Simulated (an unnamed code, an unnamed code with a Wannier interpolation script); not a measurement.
# In2O3 (R-3c): quasiparticle bands by Wannier interpolation, part 3 of 3

Aim: the G0W0 bands of In2O3 (R-3c) along the symmetry lines, with the gap off the mesh.

unnamed code; LDA, Wannier functions and G0W0, plane waves, PAW. Known limits of the many-body steps: not at the basis limit; no spin-orbit coupling.

So far. Step 3 (Wannier functions (In:5s In:5p O:2p) on 8×8×8): Near the gap the model misses directly solved bands by 0.3 meV r.m.s. and by 3 meV at most in the window tested. This tests the starting bands, not the corrections carried with them. Step 4 (G0W0 at every point of the mesh: 4×4×4 mesh, 526 empty …): The gap on the mesh goes from 1.18 eV to 2.42 eV, a correction of +1.24 eV.

### 6. LDA+SOC bands, for comparison

Spin-orbit coupling can split or shift the edges; a non-collinear run measures by how much.

This step: DFT, LDA with spin-orbit coupling, plane waves, PAW.

Contents of input.yaml:

```yaml
crystal:
  lattice:
    - [2.7435, 1.5839604635, 4.8366666667]
    - [-2.7435, 1.5839604635, 4.8366666667]
    - [0.0, -3.167920927, 4.8366666667]
  atoms:
    - { symbol: In, position: [0.35731, 0.35731, 0.35731] }
    - { symbol: In, position: [0.14269, 0.14269, 0.14269] }
    - { symbol: In, position: [0.64269, 0.64269, 0.64269] }
    - { symbol: In, position: [0.85731, 0.85731, 0.85731] }
    - { symbol: O, position: [0.548, 0.952, 0.25] }
    - { symbol: O, position: [0.25, 0.548, 0.952] }
    - { symbol: O, position: [0.952, 0.25, 0.548] }
    - { symbol: O, position: [0.452, 0.048, 0.75] }
    - { symbol: O, position: [0.75, 0.452, 0.048] }
    - { symbol: O, position: [0.048, 0.75, 0.452] }
kpoints:
  mp_grid: { grid: [4, 4, 4] }
  band_path:
    path:
      - [[0.0, 0.0, 0.0], [0.5, 0.5, 0.5], [0.76183349, 0.23816651, 0.5]]
      - [[0.5, -0.23816651, 0.23816651], [0.5, 0.0, 0.0], [0.0, 0.0, 0.0], [0.36908326, -0.36908326, 0.0]]
      - [[0.63091674, 0.0, 0.36908326], [0.5, 0.0, 0.5], [0.0, 0.0, 0.0]]
    npoints: 10
hamiltonian:
  xc: lda
scf:
  occupations: { method: fermi_dirac, width: 0.02 }
  n_extra_bands: 14
magnetization:
  noncollinear: true
  spin_orbit: true
output:
  eigenvalues: true
```

Launch:

```console
$ dft run input.yaml --threads 3 --pin off --max-ram 92160MiB --backend cuda --events-out ev --progress --plain --runs-dir out --devices 1 --max-vram 13GiB
```

Numbers of over 12 decimals in the logs are rounded to 6 here.

The log of the run:

```text
[...]
GPUs: using 1 of 1 available (devices: 1).
[...]
non-collinear run that drives no moment, with spin-orbit: no starting moment large enough to seed its density (crystal.atoms[].spin), no starting occupations that ask for one, no magnetisation constraint and no magnetic field, so the semilocal B_xc is pinned to zero
[...]
GPU FFT provider: cuFFT
GPU libraries: cuBLAS 13.8.2, cuFFT 12.4.0, cuSOLVER 12.3.4
Crystal: 10 atoms, lattice volume = 126.109 Å³
Basis set: ecut = 420 eV, 2453 PW (Γ)
Bands: 102, of which v1, the nominal top of the filled ones, is band 88 counted from 1 (87 counted from 0)
Symmetry: 12 space group operations + 12 with time reversal
[...]
k-points: 13 of 64
Projection manifold: j_resolved (fully-relativistic pseudo-atomic orbitals)
[...]
GPU buffer pool allocated for 64000 grid points (all kernels)
[...]
SCF iter   1: F=—  HF=-25169.773159 eV  |F-HF|=—  |Δ(HF+E_count)|=         —  Δρ=6.46e-2  dr2=3.35e0  dr2_m=0.00e0 (ungated)  ethr=3.10e-3  |M|=0.00e0 ∫|m|=0.00e0 μB  |m|>n=0.0e0 m-floor=0.0e0 τ_xc=0.0e0  β_m=0.30  ⟨swp⟩=6.3  Hψ=2814  notcnv=0  defer=20
[...]
spin=Noncollinear: Resta preconditioning applied to the charge; magnetization (m_x, m_y, m_z) channels mix plain (no charge-response kernel on spin).
SCF iter   2: F=—  HF=-25169.248103 eV  |F-HF|=—  |Δ(HF+E_count)|=   5.25e-1  Δρ=4.49e-2  dr2=1.65e0  dr2_m=0.00e0 (ungated)  ethr=3.10e-3  |M|=0.00e0 ∫|m|=0.00e0 μB  |m|>n=0.0e0 m-floor=0.0e0 τ_xc=0.0e0  β_m=0.64  ⟨swp⟩=2.0  Hψ=811  notcnv=0  defer=76
[...]
SCF iter   8: F=-25168.681137 eV  HF=-25168.681137 eV  |F-HF|=2.31e-9  |Δ(HF+E_count)|=   2.00e-7  Δρ=6.60e-6  dr2=5.51e-8  dr2_m=0.00e0 (ungated)  ethr=1.14e-10  |M|=0.00e0 ∫|m|=0.00e0 μB  |m|>n=0.0e0 m-floor=0.0e0 τ_xc=0.0e0  ⟨swp⟩=9.0  Hψ=2649  notcnv=0
SCF 1 converged in 8 iterations: F = -25168.681137 eV  dr2 = 5.51e-8
[...]
SCF converged after 8 iterations
Magnetization: |M| = 0.0000 μB,  M = (+0.0000, +0.0000, +0.0000) μB
Absolute magnetization: 0.0000 μB (∫|m|)
  site 0: m = (+0.0000, +0.0000, +0.0000) μB, |m| = 0.0000 μB  (R = 0.87 Å)
  site 1: m = (+0.0000, +0.0000, +0.0000) μB, |m| = 0.0000 μB  (R = 0.87 Å)
  site 2: m = (+0.0000, +0.0000, +0.0000) μB, |m| = 0.0000 μB  (R = 0.87 Å)
  site 3: m = (+0.0000, +0.0000, +0.0000) μB, |m| = 0.0000 μB  (R = 0.87 Å)
  site 4: m = (+0.0000, +0.0000, +0.0000) μB, |m| = 0.0000 μB  (R = 0.87 Å)
  site 5: m = (+0.0000, +0.0000, +0.0000) μB, |m| = 0.0000 μB  (R = 0.87 Å)
  site 6: m = (+0.0000, +0.0000, +0.0000) μB, |m| = 0.0000 μB  (R = 0.87 Å)
  site 7: m = (+0.0000, +0.0000, +0.0000) μB, |m| = 0.0000 μB  (R = 0.87 Å)
  site 8: m = (+0.0000, +0.0000, +0.0000) μB, |m| = 0.0000 μB  (R = 0.87 Å)
  site 9: m = (+0.0000, +0.0000, +0.0000) μB, |m| = 0.0000 μB  (R = 0.87 Å)
Free energy (F): -25168.681137 eV
[...]
Internal energy: -25168.681137 eV  (E = F + TS)
E sigma→0 (E₀):  -25168.681137 eV
Fermi energy:    9.199345 eV
[...]
--- Band table (eV; the first three rows and the last of 13) ---
  k-point 0: bands = [... 84 lower, 8.5350, 8.5350, 8.5538, 8.5538, 9.7689, 9.7689, 13.9906, 13.9906, ... 10 higher]
  k-point 1: bands = [... 84 lower, 8.4151, 8.4151, 8.5823, 8.5823, 11.3602, 11.3602, 14.4062, 14.4062, ... 10 higher]
  k-point 2: bands = [... 84 lower, 8.5244, 8.5244, 8.5244, 8.5244, 13.4467, 13.4467, 13.4467, 13.4467, ... 10 higher]
  k-point 12: bands = [... 84 lower, 8.3945, 8.3945, 8.3945, 8.3945, 12.8963, 12.8963, 12.8963, 12.8963, ... 10 higher]
```

It took 13 s on 1 × NVIDIA H100 80GB HBM3 (shared by 6 runs) with 3 threads of AMD EPYC 7R13 (Zen 3), shared host; peak memory 1.6 GiB.

This step gave:

```
filled bands         : 88
gap                  : 1.178 eV
valence top at       : k = (0.300, 0.000, 0.000)
conduction bottom at : Γ
least direct gap     : 1.215 eV
```

The gap is that of LDA.

Electronic bands along the path, in eV, zero at the top of the highest nominally filled band:

| point | band 85 | band 86 | band 87 | band 88 | band 89 | band 90 | band 91 | band 92 |
| --- | --- | --- | --- | --- | --- | --- | --- | --- |
| Γ | -0.06 | -0.06 | -0.04 | -0.04 | 1.18 | 1.18 | 5.40 | 5.40 |
| halfway | -0.08 | -0.08 | -0.07 | -0.07 | 2.57 | 2.57 | 5.25 | 5.25 |
| T | -0.20 | -0.20 | -0.20 | -0.20 | 4.31 | 4.31 | 4.31 | 4.31 |
| halfway | -0.22 | -0.22 | -0.22 | -0.22 | 4.83 | 4.83 | 4.83 | 4.83 |
| H2 | -0.16 | -0.16 | -0.16 | -0.16 | 5.45 | 5.45 | 5.46 | 5.46 |
| jump to H0 | -0.16 | -0.16 | -0.16 | -0.16 | 5.45 | 5.45 | 5.46 | 5.46 |
| halfway | -0.11 | -0.11 | -0.11 | -0.11 | 4.99 | 4.99 | 5.00 | 5.00 |
| L | -0.07 | -0.07 | -0.07 | -0.07 | 4.86 | 4.86 | 4.86 | 4.86 |
| halfway | -0.18 | -0.18 | -0.01 | -0.01 | 2.77 | 2.77 | 5.82 | 5.82 |
| Γ | -0.06 | -0.06 | -0.04 | -0.04 | 1.18 | 1.18 | 5.40 | 5.40 |
| halfway | -0.14 | -0.14 | 0.00 | 0.00 | 3.22 | 3.22 | 5.63 | 5.63 |
| S0 | -0.22 | -0.22 | -0.07 | -0.07 | 5.17 | 5.17 | 5.39 | 5.39 |
| jump to S2 | -0.22 | -0.22 | -0.07 | -0.07 | 5.17 | 5.17 | 5.39 | 5.39 |
| halfway | -0.14 | -0.14 | -0.05 | -0.05 | 5.11 | 5.11 | 5.39 | 5.39 |
| F | -0.09 | -0.09 | -0.04 | -0.04 | 5.08 | 5.08 | 5.39 | 5.39 |
| halfway | -0.26 | -0.26 | -0.07 | -0.07 | 3.08 | 3.08 | 5.89 | 5.89 |
| Γ | -0.06 | -0.06 | -0.04 | -0.04 | 1.18 | 1.18 | 5.40 | 5.40 |

### 7. Results

```yaml
lda_gap: 1.17 eV
g0w0_gap_over_the_zone: 2.41 eV, indirect
least_direct_g0w0_gap_in_the_model: 2.46 eV
with_the_spin_orbit_change: 2.41 eV
gw_settings: 4×4×4 mesh, 526 empty bands, screening to 150 eV
known_limits: not at the basis limit; no spin-orbit coupling
```

**Reading.** The Wannier model follows the LDA bands to under 1 meV r.m.s. near the gap. The G0W0 gap over the zone is 2.41 eV, indirect, from k = (0.034, 0.317, 0.029) to Γ; on the mesh alone it is 2.42 eV, and a rigid shift of the LDA bands would give 2.41 eV. The valence width in the model goes from 5.80 eV to 5.84 eV. LDA+SOC gives a gap of 1.18 eV on the same path, a spin-orbit change of +0.003 eV that would bring the G0W0 gap to 2.41 eV. Against experiment, by G0W0@LDA with the spin-orbit change: the gap of 2.41 eV lies −0.67 eV from the measured 3.08 eV (optical, 2024). An exciton line or allowed optical edge lies below the quasiparticle gap by the binding energy; a forbidden edge can push the onset above it. The calculation has static nuclei and no excitons; a measured gap holds zero-point and thermal motion, which mostly lowers it. Against the values above the computed gap that would widen the miss. An edge that is forbidden or weak in absorption could explain it, and so could too strong a screening: the start's gap is only 1.18 eV, and one shot does not repair that. Bands and cutoff are finite, so the gap is not at the basis limit. The miss can reach some tenths of an eV and take either sign; the mesh is an error of its own. Beside the filled d shell of In, one-shot G0W0 from a semilocal start often leaves the gap short. Above the frozen window of the model the interpolated levels need not meet the computed ones, even at points of the mesh.

[Paths, hosts, dates, memory and timing lines, banners, echoed tables and standing remarks are left out of the program output.]

[Logs are printed without paths, hosts, clocks, repeated set-up lines and the standing remarks that a program may print on its own settings, such as how far it seeks lower states.]

[Runs of the session that timed out or met a known fault of the program may be left out.]

[Hosts, paths, dates, database ids (printed as entryN), source tags and the programs' standing remarks are cut or masked in the printed files.]
